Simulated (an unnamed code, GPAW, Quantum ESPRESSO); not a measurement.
# Angle-resolved view of monolayer T-ZrS2, part 9 of 9

Aim: the bands that angle-resolved photoemission would see on monolayer T-ZrS2, and the vacuum level.

unnamed code, Quantum ESPRESSO 7.5 and GPAW 26.7.0; DFT, PBEsol, plane-wave PAW, default files, scalar-relativistic (the session's first sound run).

So far. Step 4 (Bands by layer): The largest force component on a free atom is 0.050 eV/Å, a little over the usual target of 0.03 eV/Å.

## (11) GPAW with atomic orbitals (continued)

Level of this step: DFT, PBEsol, PAW datasets of GPAW, numerical atomic orbitals (LCAO), scalar-relativistic (GPAW).

From the valence-band maximum. Table of planar mean, electrostatic potential by z:

```
z (Å)  planar mean, electrostatic potential (eV)
  0.0                                       6.35
  0.5                                       6.35
  1.0                                       6.35
  1.5                                       6.35
  2.0                                       6.35
  2.5                                       6.35
  3.0                                       6.35
  3.5                                       6.35
  4.0                                       6.35
  4.5                                       6.35
  5.0                                       6.34
  5.5                                       6.31
  6.0                                       6.06
  6.5                                       4.74
  7.0                                      -1.20
  7.5                                      -13.1
  8.0                                      -6.53
  8.5                                      -10.1
  9.0                                      -16.9
  9.5                                      -8.47
 10.0                                      -7.54
 10.5                                      -12.1
 11.0                                      0.458
 11.5                                       5.14
 12.0                                       6.14
 12.5                                       6.32
 13.0                                       6.34
 13.5                                       6.35
 14.0                                       6.35
 14.5                                       6.35
 15.0                                       6.35
 15.5                                       6.35
 16.0                                       6.35
 16.5                                       6.35
 17.0                                       6.35
 17.5                                       6.35
```

The DOS has structure finer than the step of the table below, so its rows give means over 0.5 eV, whole bins alone (the curve runs from -13.9 to 6.29 eV). Peaks (eV: height): -11.51: 7.10, -3.31: 5.02, -2.51: 5.89, -1.31: 4.21, 1.79: 2.81, 3.49: 4.71, 5.19: 3.64.

Table of DOS by E, zero at the valence-band maximum; means over each step:

E (eV), DOS (states/eV/cell) and a bar:
```
    -13.5       0.00 
    -13.0       0.02 
    -12.5       0.60 ####
    -12.0       1.70 ##########
    -11.5       5.10 ##############################
    -11.0       0.58 ###
    -10.5       0.00 
    -10.0       0.00 
     -9.5       0.00 
     -9.0       0.00 
     -8.5       0.00 
     -8.0       0.00 
     -7.5       0.00 
     -7.0       0.00 
     -6.5       0.00 
     -6.0       0.00 
     -5.5       0.00 
     -5.0       0.00 
     -4.5       0.68 ####
     -4.0       1.83 ###########
     -3.5       3.92 #######################
     -3.0       2.82 #################
     -2.5       4.99 #############################
     -2.0       2.67 ################
     -1.5       2.29 #############
     -1.0       2.80 ################
     -0.5       1.84 ###########
      0.0       0.15 #
      0.5       0.01 
      1.0       0.77 #####
      1.5       1.91 ###########
      2.0       1.78 ##########
      2.5       1.53 #########
      3.0       2.84 #################
      3.5       3.12 ##################
      4.0       0.04 
      4.5       1.12 #######
      5.0       3.04 ##################
      5.5       1.70 ##########
      6.0       1.53 #########
```

Levels are drawn here with a half width of 0.2 eV, so heights of A(k,E) don't compare between steps with other widths.

## (12) The programs side by side

Each program ran the same cell and functional with its own potentials and basis. Levels are from each run's zero of energy. The LCAO run uses a double-zeta polarised basis, which isn't converged: its levels can miss those of plane waves by tenths of an eV or more, filled ones included.

```
                             quantity  unnamed    QE   GPAW  GPAW LCAO
ionisation potential, upper face (eV)    6.38   6.38   6.38       6.35
                      level at K (eV)   -1.89  -1.89  -1.88      -1.99
                      level at K (eV)   -1.63  -1.63  -1.63      -1.74
                      level at K (eV)    2.38   2.39   2.38       2.28
                      level at K (eV)    3.18   3.18   3.17       3.08
                      level at Γ (eV)   -0.92  -0.92  -0.92      -0.93
                      level at Γ (eV)    0.00   0.00   0.00       0.00
                      level at Γ (eV)    1.62   1.63   1.62       1.47
                      level at Γ (eV)    2.57   2.57   2.56       2.53
                      level at M (eV)   -2.36  -2.36  -2.35      -2.48
                      level at M (eV)   -1.22  -1.22  -1.22      -1.27
                      level at M (eV)   -0.95  -0.95  -0.95      -1.04
                      level at M (eV)    1.04   1.04   1.04       0.93
```

## (13) Results

```yaml
ionisation_potential: 6.38 eV
electron_affinity_kohn_sham: 5.33 eV
```

What this shows: The valence top of monolayer T-ZrS2 lies 6.38 eV below the vacuum and the lowest empty level 5.33 eV without spin–orbit coupling (6.33 and 5.33 eV with it). The gap on the path is indirect, from Γ to M; with spin–orbit coupling it is indirect, from Γ to M, 1.00 eV. The scalar-relativistic gap is 0.32 eV wider than in the crystal as given, the usual direction, since the bands that disperse along the stacking narrow in few sheets; relaxation of the sheet may add to it. At 21.2 eV the valence spectrum has its highest listed peaks within 9.85 eV at 1.2 eV (S 3p), 2.4 eV (Zr 4d) and 3.2 eV (Zr 4d). At 1486.7 eV the valence spectrum has its highest listed peaks within 13 eV at 1.2 eV (S 3p), 2.4 eV (mixed, S 3p leading), 3.2 eV (mixed, S 3p leading) and 11.4 eV (S 3s), and the deeper Zr 4p line at 26.8 eV is higher still (without the spin–orbit splitting that a measurement shows). The shell named is the one with most of the intensity, cross sections included, not always the one with most states there. With spin-orbit coupling on, the ionisation potential moves from 6.38 to 6.33 eV. The plane-wave programs agree on the ionisation potential, upper face to 0.01 eV. Over the 12 levels in this table, those of QE differ from the unnamed code's by 0.002 eV on average and 0.004 eV at most, matching each to the nearest level within 0.3 eV. Over the 12 levels in this table, those of GPAW differ from the unnamed code's by 0.004 eV on average and 0.010 eV at most, matching each to the nearest level within 0.3 eV. Over the 12 levels in this table, those of GPAW LCAO differ from the unnamed code's by 0.084 eV on average and 0.151 eV at most, matching each to the nearest level within 0.3 eV. The affinity uses the Kohn–Sham gap, which is too small, so the true affinity is lower and the true ionisation potential usually higher.

Measured cost of this study's runs, whether or not they are used above (ZrS2, 3 atoms), on shared hosts:

| program | run | level | k-mesh | cutoff | hardware | wall time |
| --- | --- | --- | --- | --- | --- | --- |
| unnamed code | SCF, states at listed k-points, fields at the nuclei and DOS | PBEsol | 12×12×1 | 420 eV | 4 threads of Arm Neoverse V2 | 3.5 s |
| unnamed code | SCF and bands | PBEsol, spin-orbit | 12×12×1 | 420 eV | 4 threads of Arm Neoverse V2 | 34 s |

Each time is that of one step. Some steps read the files of earlier runs, which need not all be listed here.

[Logs are printed without paths, hosts, clocks, repeated set-up lines and the standing remarks that a program may print on its own settings, such as how far it seeks lower states.]

[Hosts, paths, dates, database ids (printed as entryN), source tags and the programs' standing remarks are cut or masked in the printed files.]

[Maps of the electrostatic potential energy from the unnamed code leave out the sawtooth potential of an applied field or a dipole correction, so their vacuum need not be flat; work functions include it.]
